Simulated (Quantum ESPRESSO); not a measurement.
# Angle-resolved view of monolayer GeS, part 2 of 3

How far below the vacuum do the levels of monolayer GeS lie, and where along the normal do they sit?

Quantum ESPRESSO 7.5; DFT, PBEsol, plane waves, ultrasoft GBRV pseudopotentials, scalar-relativistic (the session's first sound run).

So far: The structure; Projected DOS and spectra; Relaxing the atoms; Self-consistent run; Planar potential and vacuum level.

## Step 6: Projected DOS and spectra

File projwfc.in:

```
&projwfc
  prefix = 'pes'
  outdir = './tmp'
  filpdos = 'pes'
  ngauss = 0
  degauss = 0.00882
  DeltaE = 0.05
  Emin = -30.93
  Emax = 11.07
/
```

Command:

```console
OMP_NUM_THREADS=1 mpirun -n 4 projwfc.x -in projwfc.in > projwfc.out
```

Wall time 1.5 s (4 MPI ranks of Intel Xeon Platinum 8375C at 2.90GHz (Ice Lake), shared host); 5.5 s of CPU time.

Numbers from this step:

```yaml
gap_from_the_dos_mesh: 1.49 eV
share_of_occupied_states_in_no_projected_shell: 0.0039 of the occupied states in the window
```

The DOS has structure finer than the step of the table below, so its rows give means over 1 eV, whole bins alone (the curve runs from -24.5 to 5.19 eV). Peaks (eV: height): total -24.1: 83.0; S 3p -3.8: 2.66, -2.6: 3.56, -2.1: 2.57, -0.5: 2.01; Ge 4p 2.8: 2.76, 3.6: 2.97, 4.2: 2.41, 4.8: 2.53; Ge 4s -8.0: 2.52, -6.9: 0.783, -1.0: 0.881, -0.5: 0.712; S 3s -13.7: 1.06, -13.2: 1.32, -12.4: 3.62.

DOS against E, zero at the valence-band maximum; means over each step; values in states/eV/cell:

```
E (eV)    total     S 3p    Ge 4p    Ge 4s     S 3s    Ge 3d
   -24     20.0  0.00621  0.00101   7.5e-5  0.00507     20.0
   -23        0        0        0        0        0        0
   -22        0        0        0        0        0        0
   -21        0        0        0        0        0        0
   -20        0        0        0        0        0        0
   -19        0        0        0        0        0        0
   -18        0        0        0        0        0        0
   -17        0        0        0        0        0        0
   -16        0        0        0        0        0        0
   -15   6.9e-4   1.2e-5   5.9e-5   1.9e-4   4.3e-4        0
   -14    0.854   0.0260    0.128    0.179    0.519   3.1e-4
   -13     1.80   0.0410    0.299    0.175     1.28  0.00246
   -12     1.35   0.0107    0.187   0.0553     1.09  0.00266
   -11        0        0        0        0        0        0
   -10        0        0        0        0        0        0
    -9  0.00490  0.00173   5.8e-5  0.00307   2.5e-5        0
    -8     2.48    0.783   0.0854     1.46    0.140   5.5e-4
    -7    0.903    0.287   0.0353    0.437    0.140   3.3e-4
    -6    0.490    0.151   0.0203    0.212    0.106   1.5e-4
    -5    0.792    0.417    0.238   0.0856   0.0453   2.8e-4
    -4     2.64     1.63    0.802    0.142   0.0381  0.00142
    -3     2.77     1.89    0.714   0.0901   0.0481  0.00147
    -2     2.18     1.66    0.389   0.0717   0.0235  0.00118
    -1     2.76     1.37    0.755    0.562   0.0279   4.6e-4
     0    0.983    0.560    0.205    0.191   0.0122   2.4e-4
     1   0.0452  0.00538   0.0318   4.4e-4  0.00534        0
     2     1.75    0.249     1.20   0.0504    0.147   1.6e-4
     3     3.20    0.613     2.01   0.0909    0.169   3.0e-4
     4     3.37    0.809     2.03   0.0632   0.0833   2.8e-4
```

Simulated valence spectra by photon energy, shown to 13 eV, since a deeper line would dwarf them at some energies; the 100 % can be that line's tail at the edge; this run's widths, added to any smearing of the DOS itself: Gaussian 0.2 eV, Lorentzian 0.2 eV plus 0.05 an eV of depth. The intensity by binding energy, zero at the valence-band maximum; values in % of the maximum within 13 eV:

```
binding energy (eV)  21.2 eV  150 eV  600 eV  1486.7 eV  5950 eV
               -1.0     2.33    4.98    4.84       2.97     1.83
               -0.5     4.40    7.21    7.16       4.79     3.31
                0.0     20.8    24.7    25.0       18.9     15.1
                0.5     70.3    73.7    79.5       64.6     54.2
                1.0     71.5    73.9    81.9       68.1     58.4
                1.5     59.5    61.4    63.4       48.5     36.7
                2.0     74.1    76.7    68.6       43.2     20.8
                2.5     99.1    99.2    90.9       58.6     28.5
                3.0     73.6    72.8    69.3       46.4     24.2
                3.5     90.3    87.5    85.0       58.3     31.6
                4.0     70.1    69.0    69.1       49.3     29.7
                4.5     46.5    47.5    48.7       35.5     22.6
                5.0     24.6    29.7    31.7       24.4     18.1
                5.5     10.3    18.9    21.5       18.0     16.6
                6.0     9.94    22.5    27.2       24.9     25.9
                6.5     9.18    22.5    27.5       25.6     27.6
                7.0     15.3    35.3    44.8       44.1     50.4
                7.5     21.1    46.6    60.8       62.1     74.7
                8.0     26.5    56.8    74.7       77.6     96.0
                8.5     10.6    27.0    33.6       32.4     38.3
                9.0     3.71    14.7    16.7       13.7     13.9
                9.5     1.96    12.3    13.4       9.77     8.45
               10.0     1.28    12.2    13.2       9.23     7.20
               10.5    0.928    13.3    14.7       10.4     7.88
               11.0    0.717    16.0    18.4       14.1     10.9
               11.5        -    22.6    28.4       24.3     19.9
               12.0        -    43.6    60.8       58.5     50.9
               12.5        -    68.7    99.8       99.8     88.9
```

Maxima picked by a test of local sharpness, so broad peaks and shoulders can be missing; peaks within 0.45 eV of a curve's cut are left out. Valence peaks, by row:

```
photon energy (eV)  binding energy (eV)  height (% of the maximum within 13 eV)  main shell  its share (%)
              21.2                7.886                                    27.7        S 3p           92.1
              21.2                3.636                                   92.98        S 3p           76.6
              21.2                2.536                                     100        S 3p           82.9
              21.2               0.9856                                   71.89        S 3p          73.17
              21.2               0.5356                                    70.8        S 3p          75.63
               150                12.54                                   68.88        S 3s          73.56
               150                7.886                                   59.06        S 3p          45.75
               150                3.636                                   89.81        S 3p          83.95
               150                2.536                                     100        S 3p          87.75
               150               0.9856                                   74.32        S 3p          74.91
               150               0.4856                                   74.19        S 3p          76.74
               600                12.54                                     100        S 3s          77.59
               600                7.886                                   77.81       Ge 4s          52.46
               600                3.686                                   87.79        S 3p          66.29
               600                2.536                                   91.84        S 3p          73.94
               600               0.9856                                   82.38        S 3p           52.3
               600               0.5356                                   80.12        S 3p          54.74
              1487                12.49                                     100        S 3s          83.21
              1487                7.886                                   80.97       Ge 4s          70.04
              1487                3.686                                   60.78        S 3p          49.43
              1487                2.536                                   59.46        S 3p          58.96
              1487               0.9856                                   68.55       Ge 4s          38.08
              1487               0.5356                                   65.25       Ge 4s          36.75
              5950                12.54                                   89.15        S 3s          84.28
              5950                7.886                                     100       Ge 4s          87.12
              5950                3.786                                   34.06       Ge 4p          36.08
              5950                2.586                                   29.41       Ge 4p          33.48
              5950               0.9856                                   58.92       Ge 4s          68.05
              5950               0.5356                                   54.83       Ge 4s          67.19
```

The intensity has structure finer than the step of the table below, so its rows give means over 2 eV, whole bins alone (the curve runs from -24.5 to 1.39 eV). Peaks (eV: height): Ge K-beta valence -12.8: 28.1, -3.2: 100.0; Ge K-beta valence, E along x -12.7: 30.7, -3.4: 105; Ge K-beta valence, E along y -12.9: 27.6, -3.2: 99.1; Ge K-beta valence, E along z -12.8: 26.2, -1.0: 118; Ge L3-N1 -7.8: 99.9, -0.9: 49.4.

Shapes are the site's partial DOS without matrix elements, which overweights lines from ligand s bands. The intensity by emission energy less the core level's binding energy, zero at the valence-band maximum; means over each step; 7 of 10 lines; values in % of the unpolarised maximum:

```
emission energy less the core level's binding energy (eV)  Ge K-beta valence  Ge K-beta valence, E along x  Ge K-beta valence, E along y  Ge K-beta valence, E along z  Ge L3-N1  S K-beta  S K-beta, E along x
                                                      -22               1.28                          1.28                          1.28                          1.28     0.512     0.224                0.223
                                                      -20               1.85                          1.85                          1.85                          1.84     0.753     0.267                0.266
                                                      -18               3.10                          3.11                          3.10                          3.09      1.29     0.365                0.362
                                                      -16               7.02                          6.97                          6.99                          7.11      3.39     0.602                0.583
                                                      -14               20.2                          20.7                          20.2                          19.7      13.8      1.66                 1.55
                                                      -12               23.1                          25.6                          22.2                          21.5      12.3      2.03                 1.98
                                                      -10               12.2                          13.1                          12.2                          11.1      15.8      3.95                 4.25
                                                       -8               16.6                          17.6                          18.0                          14.2      79.0      21.9                 23.7
                                                       -6               34.4                          38.0                          37.6                          27.6      39.0      20.2                 21.1
                                                       -4               86.4                          93.1                          88.1                          77.9      19.8      71.1                 70.6
                                                       -2               91.5                          76.5                          92.4                           106      28.0      87.4                 87.4
                                                        0               53.2                          26.9                          52.3                          80.5      28.3      37.4                 28.7
```

Sums over each group's atoms; left-over states aren't shared out by site. Site centres, by row:

```
  group  element  shell  occupied states  centre of occupied part (eV)  centre up to the window's top (eV)
layer 1       Ge     3d               10                        -24.13                              -24.13
layer 1       Ge     4s            1.831                          -6.4                              -5.811
layer 1       Ge     4p             1.93                        -4.423                              0.4697
layer 1        S     3s            1.736                        -11.67                              -10.04
layer 1        S     3p            4.422                        -3.316                              -1.927
layer 2        S     3s            1.736                        -11.67                              -10.04
layer 2        S     3p            4.422                        -3.316                              -1.927
layer 2       Ge     3d               10                        -24.13                              -24.13
layer 2       Ge     4s            1.831                          -6.4                              -5.811
layer 2       Ge     4p             1.93                        -4.423                              0.4697
```

The broadened DOS, unweighted empty DOS by E, zero at the valence-band maximum; read off at these points:

E (eV), broadened DOS, unweighted empty DOS (states/eV/cell) and a bar:
```
    -0.96       0.00 
    -0.66       0.00 
    -0.46       0.00 
    -0.16       0.00 
     0.04       0.00 
     0.34       0.00 
     0.64       0.00 
     0.84       0.00 
     1.14       0.05 
     1.44       0.30 ##
     1.64       0.71 ######
     1.94       1.70 #############
     2.14       2.19 #################
     2.44       3.00 ########################
     2.64       3.37 ###########################
     2.74       3.33 ##########################
     2.94       2.97 #######################
     3.24       3.08 ########################
     3.54       3.80 ##############################
     3.74       3.59 ############################
     4.04       3.13 #########################
     4.24       3.17 #########################
     4.54       3.42 ###########################
```

Recipe: projected DOS times atomic cross section and asymmetry factor (linear light, 54.7° from the polarisation), occupied states only, a Lorentzian width of 0.2 eV growing by 0.05 eV per eV of binding energy, and a resolution of 0.2 eV. Each atom is damped by exp[−depth/(λ cos θ)], θ = 0° from the normal, λ from the universal curve. Curves are cut 10 eV under the photon energy, above any shell that the free atom's threshold puts out of reach, or at the lower edge of the window: 11.2 eV at 21.2 eV, 24.5 eV at 150 eV, 24.5 eV at 600 eV, 24.5 eV at 1486.7 eV and 24.5 eV at 5950 eV. Matrix elements of the solid and inelastic losses aren't modelled, nor non-dipole terms, which matter above 3 keV.

How the area divides among the shells (%):

```
shell  21.2 eV  150 eV  600 eV  1486.7 eV  5950 eV
Ge 3d      0.0    89.2    85.9       72.3     29.4
Ge 4s      0.1     1.1     2.6        7.7     33.8
Ge 4p     20.1     0.5     1.7        4.0      7.3
 S 3s      0.0     2.5     4.1        9.6     24.8
 S 3p     79.8     6.7     5.7        6.4      4.7
```

Cross sections used, in Mb an electron:

```
shell  21.2 eV  150 eV  600 eV  1486.7 eV  5950 eV
Ge 3d        -    0.63   0.034     0.0019   1.0e-5
Ge 4s   0.0022   0.028  0.0036     7.4e-4   4.3e-5
Ge 4p     0.73   0.012  0.0023     3.6e-4   8.9e-6
 S 3s        -   0.067  0.0063     9.8e-4   3.4e-5
 S 3p      1.1   0.071  0.0034     2.5e-4   2.5e-6
```

[end of part 2 of 3]

[Logs are printed without paths, hosts, clocks, repeated set-up lines and the standing remarks that a program may print on its own settings, such as how far it seeks lower states.]

[Hosts, paths, dates, database ids (printed as entryN), source tags and the programs' standing remarks are cut or masked in the printed files.]

[Maps of the electrostatic potential energy from the unnamed code leave out the sawtooth potential of an applied field or a dipole correction, so their vacuum need not be flat; work functions include it.]
